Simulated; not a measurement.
## MgCo3C: which magnetic order is lowest

A self-consistent run ends on one state, which hangs on the start. Several orders of MgCo3C are therefore started and their energies compared.

Main program and level: unnamed code; LDA; plane-wave spin-polarised DFT, collinear, default PAW files, self-consistent single point.

**1. Set-up**

Symmetry: Pm-3m, No. 221, cubic system. The conventional cell has a = 3.762 Å, b = 3.762 Å, c = 3.762 Å, α = 90.00°, β = 90.00°, γ = 90.00°. Mg has 12 Co at 2.66 Å nearest. Co has 2 C at 1.88 Å and 4 Mg at 2.66 Å and 8 Co at 2.66 Å nearest. Nearest to C lie 6 Co at 1.88 Å. Farther neighbours are not listed.

Structure file:

```cif
data_structure
_symmetry_space_group_name_H-M 'P 1'
_symmetry_Int_Tables_number 1
_cell_length_a 3.7624
_cell_length_b 3.7624
_cell_length_c 3.7624
_cell_angle_alpha 90.000
_cell_angle_beta 90.000
_cell_angle_gamma 90.000
_cell_volume 53.26
loop_
_atom_site_label
_atom_site_type_symbol
_atom_site_fract_x
_atom_site_fract_y
_atom_site_fract_z
_atom_site_occupancy
Mg1 Mg 0.00000 0.00000 0.00000 1
Co2 Co 0.00000 0.50000 0.50000 1
Co3 Co 0.50000 0.00000 0.50000 1
Co4 Co 0.50000 0.50000 0.00000 1
C5 C 0.50000 0.50000 0.50000 1
```

**2. Order 1, typed as ferro +++**

A self-consistent run from these starting moments shows which magnetic state they lead to.

All moments start parallel, the simplest order.

input.yaml

```yaml
crystal:
  lattice:
    - [3.76239029, 0.0, 0.0]
    - [0.0, 3.76239029, 0.0]
    - [0.0, 0.0, 3.76239029]
  atoms:
    - { symbol: Mg, position: [0.0, 0.0, 0.0] }
    - { symbol: Co, position: [0.0, 0.5, 0.5], spin: 2.0 }
    - { symbol: Co, position: [0.5, 0.0, 0.5], spin: 2.0 }
    - { symbol: Co, position: [0.5, 0.5, 0.0], spin: 2.0 }
    - { symbol: C, position: [0.5, 0.5, 0.5] }
magnetization:
  spin_polarized: true
kpoints:
  mp_grid: { grid: [10, 10, 10] }
hamiltonian:
  xc: lda
scf:
  occupations: { method: fermi_dirac, width: 0.1 }
  lower_state_search: "off"
checkpoint:
  write: ground.run
  compress: false
  write_wavefunctions: false
  write_every: 100000
```

Launch:

```console
dft run input.yaml --threads 4 --pin off --max-ram 8192MiB --backend cpu --events-out ev --progress --plain --runs-dir out
```

Numbers of over 12 decimals in the logs are rounded to 6 here.

The log of the run:

```text
Engine: dft, aarch64-unknown-linux-gnu
Pseudopotentials: kind: paw
Pseudopotential: Mg, paw, valence charge 10, recommended cutoff 420 eV (normal), Mg.paw
Pseudopotential: Co, paw, valence charge 17, recommended cutoff 420 eV (normal), Co.paw
Pseudopotential: C, paw, valence charge 4, recommended cutoff 420 eV (normal), C.paw
Functional definition: SPW92
  exchange = slater_x
  correlation = pw_c
Crystal: 5 atoms, lattice volume = 53.259 Å³
Basis set: ecut = 420 eV, 1021 PW (Γ)
Bands: 43, of which v1, the nominal top of the filled ones, is band 33 counted from 1 (32 counted from 0)
Symmetry: 48 space group operations
Space group: Pm-3m (ITA 221), of the structure as read, at distance tolerance 3.8e-5 Å
Magnetic group: BNS 221.92 (UNI 1594), of the structure as read, at distance tolerance 3.8e-5 Å
k-points: 56 of 1000
Non-local potential: Mg, projectors of the file, l = 0: 3, l = 1: 2, l = 2: 1
Non-local potential: Co, projectors of the file, l = 0: 3, l = 1: 2, l = 2: 3, l = 3: 1
Non-local potential: C, projectors of the file, l = 0: 2, l = 1: 2, l = 2: 1
PAW form: soft (Blöchl's): semilocal exchange-correlation on the pseudo side does not see the compensation charge
PAW frozen core: Mg, regenerated for the run's functional, and the local potential with it (the file was generated under x = pbe(κ = 0.804, μ = 0.219515), c = pbe(β = 0.066725))
PAW frozen core: Co, regenerated for the run's functional, and the local potential with it (the file was generated under x = pbe(κ = 0.804, μ = 0.219515), c = pbe(β = 0.066725))
PAW frozen core: C, regenerated for the run's functional, and the local potential with it (the file was generated under x = pbe(κ = 0.804, μ = 0.219515), c = pbe(β = 0.066725))
PAW one-centre angular grid: Mg, 110 points (default); XC on 64 Gauss nodes
PAW one-centre angular grid: Co, 590 points (default); XC on 64 Gauss nodes
PAW one-centre angular grid: C, 110 points (default); XC on 64 Gauss nodes
Initial density: superposition of atomic densities (chi_scale 0.1, normalization cell, long waves kept (reshape's long-wave potential 0.01 eV rms))
Starting moments: Σ|m| = 6 μB on 3 of 5 sites
Initial wavefunctions: pseudopotential atomic-orbital guess
Functional: x = slater, c = lda
iter 1 solved again at ethr=2.57e-3 eV; its pass at ethr=3.10e-3 eV (dr2=1.67e0 eV) is discarded
SCF iter   1: F=—  HF=-17333.149316 eV  |F-HF|=—  |Δ(HF+E_count)|=         —  Δρ=8.27e-2 (↑8.27e-2 ↓5.05e-2)  dr2=1.68e0  dr2_m=1.77e0  M=3.516 μB ∫|m|=3.899 μB  β_m=0.30  ethr=2.57e-3  ⟨swp⟩=1.0  Hψ=22124  notcnv=0
preconditioner: auto → Kerker (q_TF=auto, 2.820 Å⁻¹)  [metal: Δε(μ)=0.006 eV  Ē_g=8.865 eV  σ=0.100 eV  W_gap=0.01  n_scr=18 (ndim 8)  ℏωp=29.2 eV  f_vac=0.000  D(μ)=5.86/eV (n_scr^D=80)]
spin=Collinear: Kerker preconditioning applied to the charge; magnetization (m = ρ↑ − ρ↓) channel mixes plain (no charge-response kernel on spin).
SCF iter   2: F=—  HF=-17333.151417 eV  |F-HF|=—  |Δ(HF+E_count)|=   2.10e-3  Δρ=5.91e-2 (↑5.91e-2 ↓5.72e-2)  dr2=5.14e-1  dr2_m=1.52e0  M=3.144 μB ∫|m|=3.565 μB  β_m=0.30  ethr=2.57e-3  ⟨swp⟩=2.0  Hψ=5792  notcnv=0
SCF iter   3: F=—  HF=-17333.208227 eV  |F-HF|=—  |Δ(HF+E_count)|=   5.68e-2  Δρ=5.20e-2 (↑5.20e-2 ↓5.08e-2)  dr2=1.73e-1  dr2_m=1.24e0  M=2.847 μB ∫|m|=3.302 μB  β_m=0.30  ethr=7.91e-4  ⟨swp⟩=2.0  Hψ=6495  notcnv=0  defer=210
SCF iter   4: F=—  HF=-17333.281689 eV  |F-HF|=—  |Δ(HF+E_count)|=   7.35e-2  Δρ=4.78e-2 (↑4.42e-2 ↓4.78e-2)  dr2=4.81e-2  dr2_m=1.03e0  M=2.579 μB ∫|m|=3.058 μB  β_m=0.30  ethr=2.66e-4  ⟨swp⟩=2.0  Hψ=7408  notcnv=0  defer=210
SCF iter   5: F=—  HF=-17333.343550 eV  |F-HF|=—  |Δ(HF+E_count)|=   6.19e-2  Δρ=4.26e-2 (↑4.19e-2 ↓4.26e-2)  dr2=5.79e-3  dr2_m=8.71e-1  M=2.325 μB ∫|m|=2.823 μB  β_m=0.30  ethr=7.40e-5  ⟨swp⟩=2.1  Hψ=7093  notcnv=0  defer=212
SCF iter   6: F=—  HF=-17333.402083 eV  |F-HF|=—  |Δ(HF+E_count)|=   5.85e-2  Δρ=4.00e-2 (↑4.00e-2 ↓3.91e-2)  dr2=2.28e-3  dr2_m=7.63e-1  M=2.081 μB ∫|m|=2.591 μB  β_m=0.30  ethr=8.91e-6  ⟨swp⟩=2.0  Hψ=6497  notcnv=0  defer=212
SCF iter   7: F=—  HF=-17333.453434 eV  |F-HF|=—  |Δ(HF+E_count)|=   5.14e-2  Δρ=3.71e-2 (↑3.71e-2 ↓3.55e-2)  dr2=1.89e-3  dr2_m=6.44e-1  M=1.879 μB ∫|m|=2.388 μB  β_m=0.30  ethr=3.51e-6  ⟨swp⟩=2.0  Hψ=8782  notcnv=0  defer=212
SCF iter   8: F=—  HF=-17333.493783 eV  |F-HF|=—  |Δ(HF+E_count)|=   4.03e-2  Δρ=3.30e-2 (↑3.30e-2 ↓3.28e-2)  dr2=3.15e-4  dr2_m=5.28e-1  M=1.709 μB ∫|m|=2.208 μB  β_m=0.30  ethr=2.91e-6  ⟨swp⟩=2.0  Hψ=8882  notcnv=0  defer=212
SCF iter   9: F=—  HF=-17333.526187 eV  |F-HF|=—  |Δ(HF+E_count)|=   3.24e-2  Δρ=3.02e-2 (↑2.94e-2 ↓3.02e-2)  dr2=6.69e-4  dr2_m=4.33e-1  M=1.559 μB ∫|m|=2.044 μB  β_m=0.30  ethr=4.85e-7  ⟨swp⟩=2.0  Hψ=8437  notcnv=0  defer=212
[...]
spin-set hold released at iteration 12 (site moments contracting): the magnetisation degrees of freedom join the quasi-Newton model from the next iteration; the mixer history was flushed
[...]
SCF iter  17: F=—  HF=-17333.636587 eV  |F-HF|=—  |Δ(HF+E_count)|=   1.04e-3  Δρ=3.81e-4 (↑2.62e-4 ↓3.81e-4)  dr2=5.53e-6  dr2_m=4.74e-5  M=0.552 μB ∫|m|=0.671 μB  β_m=0.88  ethr=3.03e-8  ⟨swp⟩=3.0  Hψ=10312  notcnv=0  defer=210
SCF iter  18: F=—  HF=-17333.636651 eV  |F-HF|=—  |Δ(HF+E_count)|=   6.38e-5  Δρ=1.90e-4 (↑1.38e-4 ↓1.90e-4)  dr2=1.79e-5  dr2_m=5.72e-6  M=0.519 μB ∫|m|=0.633 μB  β_m=0.94  ethr=8.50e-9  ⟨swp⟩=2.3  Hψ=8753  notcnv=0  defer=209
SCF iter  19: F=—  HF=-17333.636654 eV  |F-HF|=—  |Δ(HF+E_count)|=   3.41e-6  Δρ=6.66e-5 (↑5.48e-5 ↓6.66e-5)  dr2=1.48e-7  dr2_m=1.62e-6  M=0.510 μB ∫|m|=0.623 μB  β_m=0.92  ethr=8.50e-9  ⟨swp⟩=2.2  Hψ=8017  notcnv=0  defer=209
SCF iter  20: F=—  HF=-17333.636656 eV  |F-HF|=—  |Δ(HF+E_count)|=   1.70e-6  Δρ=4.78e-5 (↑4.78e-5 ↓1.56e-5)  dr2=3.63e-7  dr2_m=4.62e-7  M=0.504 μB ∫|m|=0.615 μB  β_m=0.96  ethr=1.54e-10  ⟨swp⟩=3.0  Hψ=12090  notcnv=0
SCF iter  21: F=—  HF=-17333.636656 eV  |F-HF|=—  |Δ(HF+E_count)|=   4.31e-7  Δρ=2.58e-5 (↑2.58e-5 ↓1.21e-5)  dr2=8.57e-8  dr2_m=1.69e-7  M=0.500 μB ∫|m|=0.611 μB  β_m=0.98  ethr=1.54e-10  ⟨swp⟩=1.0  Hψ=13347  notcnv=0
iter 22 did not close the SCF: its close was put off for a magnetic moment that had not settled (scf_convergence_deferred on its scf_iter line)
SCF iter  22: F=-17333.636656 eV  HF=-17333.636656 eV  |F-HF|=2.64e-9  |Δ(HF+E_count)|=   1.88e-7  Δρ=1.17e-5 (↑7.93e-6 ↓1.17e-5)  dr2=5.10e-9  dr2_m=4.63e-8  M=0.498 μB ∫|m|=0.608 μB  β_m=0.99  ethr=1.32e-10  ⟨swp⟩=3.0  Hψ=9988  notcnv=0
iter 23 did not close the SCF: its close was put off for a magnetic moment that had not settled (scf_convergence_deferred on its scf_iter line)
SCF iter  23: F=-17333.636657 eV  HF=-17333.636657 eV  |F-HF|=7.93e-10  |Δ(HF+E_count)|=   7.40e-8  Δρ=3.93e-6 (↑3.93e-6 ↓3.68e-6)  dr2=1.23e-10  dr2_m=7.03e-9  M=0.496 μB ∫|m|=0.606 μB  β_m=0.98  ethr=7.85e-12  ⟨swp⟩=1.0  Hψ=15015  notcnv=0
SCF iter  24: F=-17333.636657 eV  HF=-17333.636657 eV  |F-HF|=9.42e-10  |Δ(HF+E_count)|=   1.23e-8  Δρ=1.08e-6 (↑1.08e-6 ↓6.73e-7)  dr2=9.54e-10  dr2_m=2.94e-11  M=0.495 μB ∫|m|=0.604 μB  ethr=1.00e-12  ⟨swp⟩=1.0  Hψ=15523  notcnv=0
SCF 1 converged in 24 iterations: F = -17333.636657 eV  dr2 = 9.54e-10
  greatest PAW one-centre occupation: 1.001 electrons in one spin orbital (limit 2), on the Co atom at site 3 (counted from 0), in its partial waves of l = 1
SCF converged after 24 iterations
Magnetization: 0.4950 μB (32.7475 up, 32.2525 down)
Absolute magnetization: 0.6045 μB (∫|ρ↑−ρ↓|, with the PAW one-centre terms)
Spin contamination: 0.0030 ħ² per cell (⟨S²⟩ above its minimum at these occupations)
Per-site moments (μB) at R_I (Å): [(-0.00881095, 1.097420), (0.171809, 0.775993), (0.171809, 0.775993), (0.171809, 0.775993), (-0.015316, 0.775993)]
Free energy (F): -17333.636657 eV
Harris-Foulkes:  -17333.636657 eV  (|F-HF|=9.42e-10)
Internal energy: -17333.475088 eV  (E = F + TS)
E sigma→0 (E₀):  -17333.555872 eV
Entropy (-TS):   -0.161568 eV (-32.314 meV/atom)
Fermi energy:    14.773020 eV
--- Per-component energies (eV) ---
  E_band       = -1137.353343
  E_kinetic    = 1533.429144
  E_local      = -11036.907057  (includes V_loc(G=0)·N_el)
  E_nonlocal   = 1507.303663
  E_hartree    = 4539.382154
  E_xc         = -551.288761
  E_vxc        = -713.162408  (∫ρ·V_xc dr)
  E_paw        = -4721.990103  (= ΣΔE_a)
  E_vpaw       = -1506.785009  (= ΣTr[D̂ρ^β])
  E_aug_tail   = 0.000209  (compensation charges beyond the density's cutoff)
  E_ewald      = -8604.872401
  E_core_change = 1.468064  (= ΣΔE_core)
  E_smearing   = -0.161568  (= −TS)
  E_closure    = 0.000000  (closes the sum)
  Σ components = -17333.636657   (vs F -17333.636657, Δ=0.00e0)
```

Elapsed: 9.6 s, on 4 threads of Arm Neoverse V1, shared host; peak memory 0.46 GiB; 37 s of CPU time.

Site moment by atom:

```tsv
atom	site moment (μB)
Mg1	-0.009
Co2	0.172
Co3	0.172
Co4	0.172
C5	-0.015
```

The run ends ferromagnetic, with moments up to 0.172 μB.

**3. Order 2, typed as ferri ++−**

Opposed moments come next; the k mesh has the same density, so that energies compare.

input.yaml, as its differences from that of step 2:

```diff
@@ -9,3 +9,3 @@
     - { symbol: Co, position: [0.5, 0.0, 0.5], spin: 2.0 }
-    - { symbol: Co, position: [0.5, 0.5, 0.0], spin: 2.0 }
+    - { symbol: Co, position: [0.5, 0.5, 0.0], spin: -2.0 }
     - { symbol: C, position: [0.5, 0.5, 0.5] }
```

The log of the run:

```text
[...]
Crystal: 5 atoms, lattice volume = 53.259 Å³
Basis set: ecut = 420 eV, 1021 PW (Γ)
Bands: 43, of which v1, the nominal top of the filled ones, is band 33 counted from 1 (32 counted from 0)
Symmetry: 16 space group operations
[...]
k-points: 126 of 1000
[...]
Starting moments: Σ|m| = 6 μB on 3 of 5 sites
[...]
SCF iter  28: F=-17333.636657 eV  HF=-17333.636657 eV  |F-HF|=2.87e-9  |Δ(HF+E_count)|=   2.18e-9  Δρ=1.77e-6 (↑1.77e-6 ↓1.17e-6)  dr2=3.17e-9  dr2_m=9.98e-11  M=0.495 μB ∫|m|=0.605 μB  ethr=1.20e-10  ⟨swp⟩=1.0  Hψ=22207  notcnv=0
SCF 1 converged in 28 iterations: F = -17333.636657 eV  dr2 = 3.17e-9
[...]
SCF converged after 28 iterations
Magnetization: 0.4950 μB (32.7475 up, 32.2525 down)
Absolute magnetization: 0.6045 μB (∫|ρ↑−ρ↓|, with the PAW one-centre terms)
[...]
Per-site moments (μB) at R_I (Å): [(-0.0088122, 1.097420), (0.171831, 0.775993), (0.171831, 0.775993), (0.171826, 0.775993), (-0.015317, 0.775993)]
Free energy (F): -17333.636657 eV
[...]
Internal energy: -17333.475090 eV  (E = F + TS)
E sigma→0 (E₀):  -17333.555873 eV
Entropy (-TS):   -0.161566 eV (-32.313 meV/atom)
Fermi energy:    14.773029 eV
[...]
```

Wall time 21 s (4 threads); peak memory 0.64 GiB.

Site moment by atom:

```tsv
atom	site moment (μB)
Mg1	-0.009
Co2	0.172
Co3	0.172
Co4	0.172
C5	-0.015
```

The run ends ferromagnetic, with moments up to 0.172 μB; some typed moments turned over.

**4. Run 3 (antiferro q=(1/2,1/2,1/2) +−+−+−)**

Wavevectors q are in fractions of the reciprocal vectors of the first cell as typed.

This order needs a doubled cell of 10 atoms.

input.yaml, the sections that differ from step 3:

```yaml
crystal:
  lattice:
    - [7.52478058, 0.0, 0.0]
    - [3.76239029, 3.76239029, 0.0]
    - [3.76239029, 0.0, 3.76239029]
  atoms:
    - { symbol: Mg, position: [0.0, 0.0, 0.0] }
    - { symbol: Mg, position: [0.5, 0.0, 0.0] }
    - { symbol: Co, position: [0.5, 0.5, 0.5], spin: 2.0 }
    - { symbol: Co, position: [0.0, 0.5, 0.5], spin: -2.0 }
    - { symbol: Co, position: [0.0, 0.0, 0.5], spin: 2.0 }
    - { symbol: Co, position: [0.5, 0.0, 0.5], spin: -2.0 }
    - { symbol: Co, position: [0.0, 0.5, 0.0], spin: 2.0 }
    - { symbol: Co, position: [0.5, 0.5, 0.0], spin: -2.0 }
    - { symbol: C, position: [0.75, 0.5, 0.5] }
    - { symbol: C, position: [0.25, 0.5, 0.5] }
kpoints:
  mp_grid: { grid: [5, 10, 10] }
# magnetization, hamiltonian, scf, checkpoint: as in step 3
```

The log of the run:

```text
[...]
Crystal: 10 atoms, lattice volume = 106.518 Å³
Basis set: ecut = 420 eV, 2085 PW (Γ)
Bands: 86, of which v1, the nominal top of the filled ones, is band 65 counted from 1 (64 counted from 0)
Symmetry: 12 space group operations
[...]
k-points: 58 of 500
[...]
Starting moments: Σ|m| = 12 μB on 6 of 10 sites
[...]
Free energy (F): -34667.272316 eV
[...]
Internal energy: -34666.933184 eV  (E = F + TS)
E sigma→0 (E₀):  -34667.102750 eV
Entropy (-TS):   -0.339132 eV (-33.913 meV/atom)
Fermi energy:    14.763196 eV
[...]
[key lines of the parts left out:]
SCF converged after 22 iterations
Magnetization: 0.0000 μB (65.0000 up, 65.0000 down)
```

Wall time 21 s (4 threads); peak memory 0.94 GiB; 81 s of CPU time.

The site moment vanishes on all atoms.

The run ends non-magnetic by the rule used here (no moment over 0.15 μB; the largest is 0.000), 0.0997 meV an atom above the first run in free energy.

**5. Order 4, typed as antiferro q=(0,0,1/2) +−+−+−**

A self-consistent run from these starting moments shows which magnetic state they lead to.

The cell is doubled to 10 atoms to hold this order.

This run holds the same structure in another cell (a 7.525 → 3.762 Å, b 5.321 → 3.762 Å, c 5.321 → 7.525 Å, α 60.0 → 90.0°, β 45.0 → 90.0°, γ 45.0 → 90.0°).

input.yaml, the sections that differ from step 4:

```yaml
crystal:
  lattice:
    - [3.76239029, 0.0, 0.0]
    - [0.0, 3.76239029, 0.0]
    - [0.0, 0.0, 7.52478058]
  atoms:
    - { symbol: Mg, position: [0.0, 0.0, 0.0] }
    - { symbol: Mg, position: [0.0, 0.0, 0.5] }
    - { symbol: Co, position: [0.0, 0.5, 0.25], spin: 2.0 }
    - { symbol: Co, position: [0.0, 0.5, 0.75], spin: -2.0 }
    - { symbol: Co, position: [0.5, 0.0, 0.25], spin: 2.0 }
    - { symbol: Co, position: [0.5, 0.0, 0.75], spin: -2.0 }
    - { symbol: Co, position: [0.5, 0.5, 0.0], spin: 2.0 }
    - { symbol: Co, position: [0.5, 0.5, 0.5], spin: -2.0 }
    - { symbol: C, position: [0.5, 0.5, 0.25] }
    - { symbol: C, position: [0.5, 0.5, 0.75] }
kpoints:
  mp_grid: { grid: [10, 10, 5] }
# magnetization, hamiltonian, scf, checkpoint: as in step 4
```

The log of the run:

```text
[...]
Crystal: 10 atoms, lattice volume = 106.518 Å³
Basis set: ecut = 420 eV, 2065 PW (Γ)
Bands: 86, of which v1, the nominal top of the filled ones, is band 65 counted from 1 (64 counted from 0)
Symmetry: 8 space group operations
[...]
k-points: 63 of 500 (time reversal used)
[...]
Starting moments: Σ|m| = 12 μB on 6 of 10 sites
[...]
Free energy (F): -34667.272316 eV
[...]
Internal energy: -34666.933184 eV  (E = F + TS)
E sigma→0 (E₀):  -34667.102750 eV
Entropy (-TS):   -0.339132 eV (-33.913 meV/atom)
Fermi energy:    14.763179 eV
[...]
[key lines of the parts left out:]
SCF converged after 29 iterations
Magnetization: 0.0000 μB (65.0000 up, 65.0000 down)
```

Run time: 48 s. Hardware: 4 threads; peak memory 0.91 GiB; 3.2 min of CPU time.

The run ends non-magnetic by the rule used here (no moment over 0.15 μB; the largest is 0.000), 0.0997 meV an atom above the first run in free energy.

**6. Ranking**

Lowest of the starts tried; no proof of the ground state; «order kept» is no where a typed moment turned over or fell under 0.15 μB. Ranking, by row:

```tsv
typed order	final state	order kept	energy over the lowest (meV an atom)	energy (meV a magnetic atom)	largest moment (μB)	net moment (μB a cell)	atoms
ferro +++	ferromagnetic	yes	0	0	0.172	0.495	5
ferri ++-	ferromagnetic	no	0	0	0.172	0.495	5
antiferro q=(1/2,1/2,1/2) +-+-+-	non-magnetic	no	0.1	0.166	0	0	10
antiferro q=(0,0,1/2) +-+-+-	non-magnetic	no	0.1	0.166	0	0	10
```

**7. Summary of results**

```yaml
lowest_state_found: ferromagnetic (typed ferro +++)
largest_site_moment_in_that_state: 0.172 μB
net_moment_a_cell_in_that_state: 0.49 μB
next_state: non-magnetic, 0.166 meV a magnetic atom higher
```

In words: Of the runs that finished, the ferromagnetic state from the start «ferro +++» lies lowest, with moments up to 0.172 μB, 0.17 meV a magnetic atom below the next, a non-magnetic state. That difference is the free energy gained by forming the moments at this smearing; at zero width it is larger. 3 of 4 starts lost or turned typed moments, so their energies belong to the state reached, not the one typed. These are free energies at a smearing of 0.1 eV; extrapolated to zero width the step to the next state is 1.50 meV a magnetic atom.

Caveats: Only free energies at a smearing of 0.1 eV are compared; with states at the Fermi level the differences shift at zero width. Only 2 distinct end states were reached, which is no proof of the ground state: further patterns and wavevectors are not in the ranking. The cell is a computed entry of a database, at its computed volume; whether it is the phase that this substance takes at low temperature was not checked, so the results belong to this structure alone. The program's own search for lower states was off in the run that this rests on.

[Logs and program files are shortened in this print: banners, set-up blocks, solver, clock and traceback lines can be left out without a mark of their own.]

[Logs are printed without paths, hosts, clocks, repeated set-up lines and the standing remarks that a program may print on its own settings, such as how far it seeks lower states.]

[Hosts, paths, dates, database ids (printed as entryN), source tags and the programs' standing remarks are cut or masked in the printed files.]

[Where a cell is said to come from a database of computed structures, the database is the Materials Project.]
